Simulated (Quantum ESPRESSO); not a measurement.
# RbCo2Se2: which magnetic order is lowest, part 2 of 3

A self-consistent run ends on one state, which hangs on the start. Several orders of RbCo2Se2 are started in Quantum ESPRESSO and their energies compared.

Quantum ESPRESSO 7.5; PBEsol; plane waves with GBRV 1.5 PBEsol potentials, no spin-orbit coupling.

So far, absolute magnetization (μB): step 2 (run 1, typed as ferro ++) 2.47.

### 3. Run 2 (antiferro q=(0,1/2,0) +−+−)

The cell is doubled to 10 atoms to hold this order. The wavevector q is in fractions of the reciprocal vectors of the crystal's primitive cell, as the cells of these inputs are built from it; moments change sign between cells as cos(2π q·R).

Input file pw.in:

```
&CONTROL
  calculation = 'scf'
  prefix = 'pwscf'
  outdir = './tmp'
  pseudo_dir = './pseudo'
  disk_io = 'nowf'
/
&SYSTEM
  ibrav = 0
  nat = 10
  ntyp = 4
  ecutwfc = 40
  ecutrho = 280
  nbnd = 70
  occupations = 'smearing'
  smearing = 'fd'
  degauss = 0.00367493
  nspin = 2
  starting_magnetization(1) = 0
  starting_magnetization(2) = 0.1765
  starting_magnetization(3) = -0.1765
  starting_magnetization(4) = 0
/
&ELECTRONS
  conv_thr = 2d-08
  electron_maxstep = 150
  mixing_beta = 0.3
/
ATOMIC_SPECIES
Rb     85.4678 rb_pbesol_v1.uspp.F.UPF
Co1    58.9332 co_pbesol_v1.2.uspp.F.UPF
Co2    58.9332 co_pbesol_v1.2.uspp.F.UPF
Se     78.9710 se_pbesol_v1.uspp.F.UPF
CELL_PARAMETERS angstrom
  -1.9587150000    1.9587150000    6.9761120000
   3.9174300000   -3.9174300000   13.9522240000
   1.9587150000    1.9587150000   -6.9761120000
ATOMIC_POSITIONS crystal
Rb      0.0000000000    0.0000000000    0.0000000000
Rb      0.0000000000    0.5000000000    0.0000000000
Co1     0.7500000000    0.1250000000    0.5000000000
Co2     0.7500000000    0.6250000000    0.5000000000
Co1     0.2500000000    0.3750000000    0.5000000000
Co2     0.2500000000    0.8750000000    0.5000000000
Se      0.3440850000    0.1720425000    0.0000000000
Se      0.3440850000    0.6720425000    0.0000000000
Se      0.6559150000    0.3279575000    0.0000000000
Se      0.6559150000    0.8279575000    0.0000000000
K_POINTS automatic
8 4 8 0 0 0
```

On the command line:

```bash
$ OMP_NUM_THREADS=1 mpirun -n 4 pw.x -nk 4 -in pw.in > pw.out
```

What it wrote:

```text
[banner, memory and clock lines left out]
Program PWSCF v.7.5 starts

     Message from routine setup:
     using ibrav=0 with symmetry is DISCOURAGED, use correct ibrav instead

     bravais-lattice index     =            0
     lattice parameter (alat)  =      14.1842  a.u.
     unit-cell volume          =    1444.9158 (a.u.)^3
     number of atoms/cell      =           10
     number of atomic types    =            4
     number of electrons       =       110.00
     number of Kohn-Sham states=           70
     kinetic-energy cutoff     =      40.0000  Ry
     charge density cutoff     =     280.0000  Ry
     scf convergence threshold =      2.0E-08
     mixing beta               =       0.3000
     number of iterations used =            8  plain     mixing
     Exchange-correlation= SLA  PW   PSX  PSC
                           (   1   4  10   8   0   0   0)

     celldm(1)=  14.184188  celldm(2)=   0.000000  celldm(3)=   0.000000
     celldm(4)=   0.000000  celldm(5)=   0.000000  celldm(6)=   0.000000

     crystal axes: (cart. coord. in units of alat)
               a(1) = (  -0.260955   0.260955   0.929411 )
               a(2) = (   0.521910  -0.521910   1.858822 )
               a(3) = (   0.260955   0.260955  -0.929411 )

     reciprocal axes: (cart. coord. in units 2 pi/alat)
               b(1) = ( -0.000000  1.916039  0.537975 )
               b(2) = (  0.958020 -0.000000  0.268988 )
               b(3) = (  1.916039  1.916039  0.000000 )

     PseudoPot. # 1 for Rb read from file:
     rb_pbesol_v1.uspp.F.UPF
     Pseudo is Ultrasoft + core correction, Zval =  9.0

     PseudoPot. # 2 for Co read from file:
     co_pbesol_v1.2.uspp.F.UPF
     Pseudo is Ultrasoft + core correction, Zval = 17.0

     PseudoPot. # 3 for Co read from file:
     co_pbesol_v1.2.uspp.F.UPF
     Pseudo is Ultrasoft + core correction, Zval = 17.0

     PseudoPot. # 4 for Se read from file:
     se_pbesol_v1.uspp.F.UPF
     Pseudo is Ultrasoft + core correction, Zval =  6.0

     atomic species   valence    mass     pseudopotential
     Rb                9.00    85.46780     Rb( 1.00)
     Co1              17.00    58.93320     Co( 1.00)
     Co2              17.00    58.93320     Co( 1.00)
     Se                6.00    78.97100     Se( 1.00)

     Starting magnetic structure
     atomic species   magnetization
     Rb              0.000
     Co1             0.176
     Co2            -0.176
     Se              0.000

      4 Sym. Ops., with inversion, found ( 2 have fractional translation)

   Cartesian axes

     site n.     atom                  positions (alat units)
         1        Rb     tau(   1) = (   0.0000000   0.0000000   0.0000000  )
         2        Rb     tau(   2) = (   0.2609550  -0.2609550   0.9294111  )
         3        Co1    tau(   3) = (   0.0000000   0.2609550   0.4647055  )
         4        Co2    tau(   4) = (   0.2609550  -0.0000000   1.3941166  )
         5        Co1    tau(   5) = (   0.2609550   0.0000000   0.4647055  )
         6        Co2    tau(   6) = (   0.5219100  -0.2609550   1.3941166  )
         7        Se     tau(   7) = (   0.0000000   0.0000000   0.6395928  )
         8        Se     tau(   8) = (   0.2609550  -0.2609550   1.5690039  )
         9        Se     tau(   9) = (  -0.0000000  -0.0000000   1.2192293  )
        10        Se     tau(  10) = (   0.2609550  -0.2609550   2.1486404  )

     number of k points=    78  Fermi-Dirac smearing, width (Ry)=  0.0037
                       cart. coord. in units 2pi/alat
        k(    1) = (   0.0000000   0.0000000   0.0000000), wk =   0.0039062
        k(    2) = (   0.2395049   0.2395049   0.0000000), wk =   0.0156250
        k(    3) = (   0.4790098   0.4790098   0.0000000), wk =   0.0156250
        k(    4) = (   0.7185146   0.7185146   0.0000000), wk =   0.0156250
        k(    5) = (  -0.9580195  -0.9580195   0.0000000), wk =   0.0078125
        [... 73 further k-points ...]

     Dense  grid:   114247 G-vectors     FFT dimensions: (  75, 160,  75)

     Smooth grid:    49409 G-vectors     FFT dimensions: (  60, 120,  60)

     Check: negative core charge=   -0.000014
     Generating pointlists ...
     new r_m :   0.1936 (alat units)  2.7455 (a.u.) for type    1
     new r_m :   0.1296 (alat units)  1.8380 (a.u.) for type    2
     new r_m :   0.1296 (alat units)  1.8380 (a.u.) for type    3
     new r_m :   0.1296 (alat units)  1.8380 (a.u.) for type    4

     Initial potential from superposition of free atoms

     starting charge     104.9882, renormalised to     110.0000

     negative rho (up, down):  7.189E-02 7.189E-02
     Starting wfcs are   88 randomized atomic wfcs

     Self-consistent Calculation

     iteration #  1     ecut=    40.00 Ry     beta= 0.30
     Davidson diagonalization with overlap
     ethr =  1.00E-02,  avg # of iterations =  3.9

     negative rho (up, down):  7.005E-02 7.005E-02

     total energy              =   -1447.39345635 Ry
     estimated scf accuracy    <      67.25288999 Ry

     total magnetization       =    -0.00 Bohr mag/cell
     absolute magnetization    =     6.93 Bohr mag/cell

     iteration #  2     ecut=    40.00 Ry     beta= 0.30
     Davidson diagonalization with overlap
     ethr =  1.00E-02,  avg # of iterations =  3.4

     negative rho (up, down):  6.787E-02 6.787E-02

     total energy              =   -1469.04117509 Ry
     estimated scf accuracy    <      84.95925112 Ry

     total magnetization       =    -0.00 Bohr mag/cell
     absolute magnetization    =     0.62 Bohr mag/cell

     [... further iterations left out ...]

     iteration # 18     ecut=    40.00 Ry     beta= 0.30
     Davidson diagonalization with overlap
     ethr =  1.06E-10,  avg # of iterations =  3.7

     negative rho (up, down):  6.885E-02 6.885E-02

     total energy              =   -1472.87155154 Ry
     estimated scf accuracy    <       0.00000004 Ry

     total magnetization       =     0.00 Bohr mag/cell
     absolute magnetization    =     5.08 Bohr mag/cell

     iteration # 19     ecut=    40.00 Ry     beta= 0.30
     Davidson diagonalization with overlap
     ethr =  3.34E-11,  avg # of iterations =  3.5

     negative rho (up, down):  6.884E-02 6.884E-02

     Magnetic moment per site  (integrated on atomic sphere of radius R)
     atom   1 (R=0.194)  charge=  7.8773  magn=  0.0000
     atom   2 (R=0.194)  charge=  7.8773  magn=  0.0000
     atom   3 (R=0.130)  charge= 15.3124  magn=  1.1202
     atom   4 (R=0.130)  charge= 15.3125  magn= -1.1190
     atom   5 (R=0.130)  charge= 15.3124  magn=  1.1202
     atom   6 (R=0.130)  charge= 15.3125  magn= -1.1190
     atom   7 (R=0.130)  charge=  3.3587  magn=  0.0393
     atom   8 (R=0.130)  charge=  3.3587  magn= -0.0392
     atom   9 (R=0.130)  charge=  3.3587  magn=  0.0393
     atom  10 (R=0.130)  charge=  3.3587  magn= -0.0392

     End of self-consistent calculation

     Number of k-points >= 100: set verbosity='high' to print the bands.

     the Fermi energy is     9.2451 ev

!    total energy              =   -1472.87155157 Ry
     estimated scf accuracy    <          4.2E-09 Ry
     smearing contrib. (-TS)   =      -0.00782420 Ry
     internal energy E=F+TS    =   -1472.86372736 Ry

     The total energy is F=E-TS. E is the sum of the following terms:
     one-electron contribution =   -1361.08722124 Ry
     hartree contribution      =     722.78446819 Ry
     xc contribution           =    -273.39476575 Ry
     ewald contribution        =    -561.16620856 Ry

     total magnetization       =     0.00 Bohr mag/cell
     absolute magnetization    =     5.08 Bohr mag/cell

     convergence has been achieved in  19 iterations
```

Elapsed: 14 min, on 4 MPI ranks of AMD EPYC 7R13 (Zen 3), shared host; peak memory 2.4 GiB; 58 min of CPU time.

Spin moment in the atom's sphere by atom:

```
atom  spin moment in the atom's sphere (μB)
 Rb1                                   0.00
 Rb2                                   0.00
 Co3                                   1.12
 Co4                                  -1.12
 Co5                                   1.12
 Co6                                  -1.12
 Se7                                   0.04
 Se8                                  -0.04
 Se9                                   0.04
Se10                                  -0.04
```

Read from the output:

```
smearing term TS       : 0.1065 eV
magnetization          : 0 μB
absolute magnetization : 5.077 μB
final state            : antiferromagnetic
```

### 4. Run 3 (antiferro +−)

Input file pw.in:

```
&CONTROL
  calculation = 'scf'
  prefix = 'pwscf'
  outdir = './tmp'
  pseudo_dir = './pseudo'
  disk_io = 'nowf'
/
&SYSTEM
  ibrav = 0
  nat = 5
  ntyp = 4
  ecutwfc = 40
  ecutrho = 280
  nbnd = 37
  occupations = 'smearing'
  smearing = 'fd'
  degauss = 0.00367493
  nspin = 2
  starting_magnetization(1) = 0
  starting_magnetization(2) = 0.1765
  starting_magnetization(3) = -0.1765
  starting_magnetization(4) = 0
/
&ELECTRONS
  conv_thr = 1d-08
  electron_maxstep = 150
  mixing_beta = 0.3
/
ATOMIC_SPECIES
Rb     85.4678 rb_pbesol_v1.uspp.F.UPF
Co1    58.9332 co_pbesol_v1.2.uspp.F.UPF
Co2    58.9332 co_pbesol_v1.2.uspp.F.UPF
Se     78.9710 se_pbesol_v1.uspp.F.UPF
CELL_PARAMETERS angstrom
  -1.9587150000    1.9587150000    6.9761120000
   1.9587150000   -1.9587150000    6.9761120000
   1.9587150000    1.9587150000   -6.9761120000
ATOMIC_POSITIONS crystal
Rb      0.0000000000    0.0000000000    0.0000000000
Co1     0.7500000000    0.2500000000    0.5000000000
Co2     0.2500000000    0.7500000000    0.5000000000
Se      0.3440850000    0.3440850000    0.0000000000
Se      0.6559150000    0.6559150000    0.0000000000
K_POINTS automatic
8 8 8 0 0 0
```

What it wrote:

```text
     [... lines left out ...]
Program PWSCF v.7.5 starts
     [... lines left out ...]
     number of atoms/cell      =            5
     [... lines left out ...]
     number of electrons       =        55.00
     number of Kohn-Sham states=           37
     kinetic-energy cutoff     =      40.0000  Ry
     charge density cutoff     =     280.0000  Ry
     scf convergence threshold =      1.0E-08
     [... lines left out ...]
      8 Sym. Ops. (no inversion) found
     [... lines left out ...]
     number of k points=    59  Fermi-Dirac smearing, width (Ry)=  0.0037
     [... lines left out ...]
     iteration # 27     ecut=    40.00 Ry     beta= 0.30
     [... lines left out ...]
     Magnetic moment per site  (integrated on atomic sphere of radius R)
     atom   1 (R=0.194)  charge=  7.8778  magn=  0.0000
     atom   2 (R=0.130)  charge= 15.3231  magn=  0.2385
     atom   3 (R=0.130)  charge= 15.3230  magn= -0.2383
     atom   4 (R=0.130)  charge=  3.3465  magn=  0.0000
     atom   5 (R=0.130)  charge=  3.3465  magn=  0.0000
     [... lines left out ...]
     the Fermi energy is     9.2390 ev
!    total energy              =    -736.42984186 Ry
     estimated scf accuracy    <          3.7E-09 Ry
     smearing contrib. (-TS)   =      -0.00569007 Ry
     [... lines left out ...]
     total magnetization       =     0.00 Bohr mag/cell
     absolute magnetization    =     0.52 Bohr mag/cell
     convergence has been achieved in  27 iterations
```

It took 3.9 min on 4 MPI ranks; peak memory 1 GiB.

Spin moment in the atom's sphere by atom:

```
atom  spin moment in the atom's sphere (μB)
 Rb1                                  0.000
 Co2                                  0.238
 Co3                                 -0.238
 Se4                                  0.000
 Se5                                  0.000
```

Read from the output:

- smearing term TS: 0.07742 eV
- magnetization: 0 μB
- absolute magnetization: 0.522 μB
- final state: antiferromagnetic

### 5. Run 4, typed as no spin polarisation

Input file pw.in:

```
&CONTROL
  calculation = 'scf'
  prefix = 'pwscf'
  outdir = './tmp'
  pseudo_dir = './pseudo'
  disk_io = 'nowf'
/
&SYSTEM
  ibrav = 0
  nat = 5
  ntyp = 3
  ecutwfc = 40
  ecutrho = 280
  nbnd = 37
  occupations = 'smearing'
  smearing = 'fd'
  degauss = 0.00367493
/
&ELECTRONS
  conv_thr = 1d-08
  electron_maxstep = 150
  mixing_beta = 0.3
/
ATOMIC_SPECIES
Rb     85.4678 rb_pbesol_v1.uspp.F.UPF
Co     58.9332 co_pbesol_v1.2.uspp.F.UPF
Se     78.9710 se_pbesol_v1.uspp.F.UPF
CELL_PARAMETERS angstrom
  -1.9587150000    1.9587150000    6.9761120000
   1.9587150000   -1.9587150000    6.9761120000
   1.9587150000    1.9587150000   -6.9761120000
ATOMIC_POSITIONS crystal
Rb      0.0000000000    0.0000000000    0.0000000000
Co      0.7500000000    0.2500000000    0.5000000000
Co      0.2500000000    0.7500000000    0.5000000000
Se      0.3440850000    0.3440850000    0.0000000000
Se      0.6559150000    0.6559150000    0.0000000000
K_POINTS automatic
8 8 8 0 0 0
```

What it wrote:

```text
     [... lines left out ...]
Program PWSCF v.7.5 starts
     [... lines left out ...]
     number of atoms/cell      =            5
     [... lines left out ...]
     number of electrons       =        55.00
     number of Kohn-Sham states=           37
     kinetic-energy cutoff     =      40.0000  Ry
     charge density cutoff     =     280.0000  Ry
     scf convergence threshold =      1.0E-08
     [... lines left out ...]
     16 Sym. Ops., with inversion, found
     [... lines left out ...]
     number of k points=    59  Fermi-Dirac smearing, width (Ry)=  0.0037
     [... lines left out ...]
     iteration # 15     ecut=    40.00 Ry     beta= 0.30
     [... lines left out ...]
     the Fermi energy is     9.2357 ev
!    total energy              =    -736.42983977 Ry
     estimated scf accuracy    <          3.7E-10 Ry
     smearing contrib. (-TS)   =      -0.00578801 Ry
     [... lines left out ...]
     convergence has been achieved in  15 iterations
```

Run time: 69 s. Hardware: 4 MPI ranks; peak memory 0.56 GiB.

This step gave:

| Property | Result |
| --- | --- |
| smearing term TS | 0.07875 eV |
| final state | non-magnetic (no spin polarisation) |

### 6. Ranking

An order is kept where moments of 0.15 μB or more survive with the typed signs; meshes match where a doubled cell samples the same k points as the first cell.

Orders:

```
                     start        final state  typed order kept  energy over the lowest (meV a seeded atom)  largest site moment (μB)  net moment (μB a cell of the first run)  mesh matched  CPU time (s)
                  ferro ++      ferromagnetic               yes                                           0                     1.064                                     2.39           yes         664.8
antiferro q=(0,1/2,0) +-+-  antiferromagnetic               yes                                       46.36                      1.12                                 0.001369           yes          3475
              antiferro +-  antiferromagnetic               yes                                       86.72                    0.2385                                        0           yes         935.6
      no spin polarisation       non-magnetic                 -                                       86.74                         0                                        0           yes         276.9
```

### 7. The lowest state again, with its states saved

pw.in: that of step 5 with these lines changed.

```diff
@@ -5,3 +5,3 @@
   pseudo_dir = './pseudo'
-  disk_io = 'nowf'
+  disk_io = 'low'
 /
@@ -9,2 +9,3 @@
   ibrav = 0
+  celldm(1) = 8
   nat = 5
@@ -13,3 +14,3 @@
   ecutrho = 280
-  nbnd = 37
+  nbnd = 44
   occupations = 'smearing'
@@ -17,2 +18,6 @@
   degauss = 0.00367493
+  nspin = 2
+  starting_magnetization(1) = 0
+  starting_magnetization(2) = 0.1765
+  starting_magnetization(3) = 0
 /
@@ -27,6 +32,6 @@
 Se     78.9710 se_pbesol_v1.uspp.F.UPF
-CELL_PARAMETERS angstrom
-  -1.9587150000    1.9587150000    6.9761120000
-   1.9587150000   -1.9587150000    6.9761120000
-   1.9587150000    1.9587150000   -6.9761120000
+CELL_PARAMETERS alat
+  -0.4626793632745    0.4626793632745    1.6478676368394
+   0.4626793632745   -0.4626793632745    1.6478676368394
+   0.4626793632745    0.4626793632745   -1.6478676368394
 ATOMIC_POSITIONS crystal
```

What it wrote:

```text
     [... lines left out ...]
Program PWSCF v.7.5 starts
     [... lines left out ...]
     number of atoms/cell      =            5
     [... lines left out ...]
     number of electrons       =        55.00
     number of Kohn-Sham states=           44
     kinetic-energy cutoff     =      40.0000  Ry
     charge density cutoff     =     280.0000  Ry
     scf convergence threshold =      1.0E-08
     [... lines left out ...]
     16 Sym. Ops., with inversion, found
     [... lines left out ...]
     number of k points=    59  Fermi-Dirac smearing, width (Ry)=  0.0037
     [... lines left out ...]
     iteration # 18     ecut=    40.00 Ry     beta= 0.30
     [... lines left out ...]
     Magnetic moment per site  (integrated on atomic sphere of radius R)
     atom   1 (R=0.343)  charge=  7.8772  magn=  0.0200
     atom   2 (R=0.230)  charge= 15.3156  magn=  1.0637
     atom   3 (R=0.230)  charge= 15.3156  magn=  1.0637
     atom   4 (R=0.230)  charge=  3.3557  magn=  0.0426
     atom   5 (R=0.230)  charge=  3.3557  magn=  0.0426
     [... lines left out ...]
     the Fermi energy is     9.1017 ev
!    total energy              =    -736.44259007 Ry
     estimated scf accuracy    <          1.3E-09 Ry
     smearing contrib. (-TS)   =      -0.00230960 Ry
     [... lines left out ...]
     total magnetization       =     2.39 Bohr mag/cell
     absolute magnetization    =     2.47 Bohr mag/cell
     convergence has been achieved in  18 iterations
```

Run time: 2.8 min. Hardware: 4 MPI ranks; peak memory 0.96 GiB.

Read from the output:

* smearing term TS: 0.03142 eV
* magnetization: 2.39 μB
* absolute magnetization: 2.47 μB
* final state: ferromagnetic
* largest moment: 1.064 μB

(Part 2 of 3 ends here.)

[Logs and program files are shortened in this print: banners, set-up blocks, solver, clock and traceback lines can be left out without a mark of their own.]

[Logs are printed without paths, hosts, clocks, repeated set-up lines and the standing remarks that a program may print on its own settings, such as how far it seeks lower states.]

[Hosts, paths, dates, database ids (printed as entryN), source tags and the programs' standing remarks are cut or masked in the printed files.]

[Where a cell is said to come from a database of computed structures, the database is the Materials Project.]
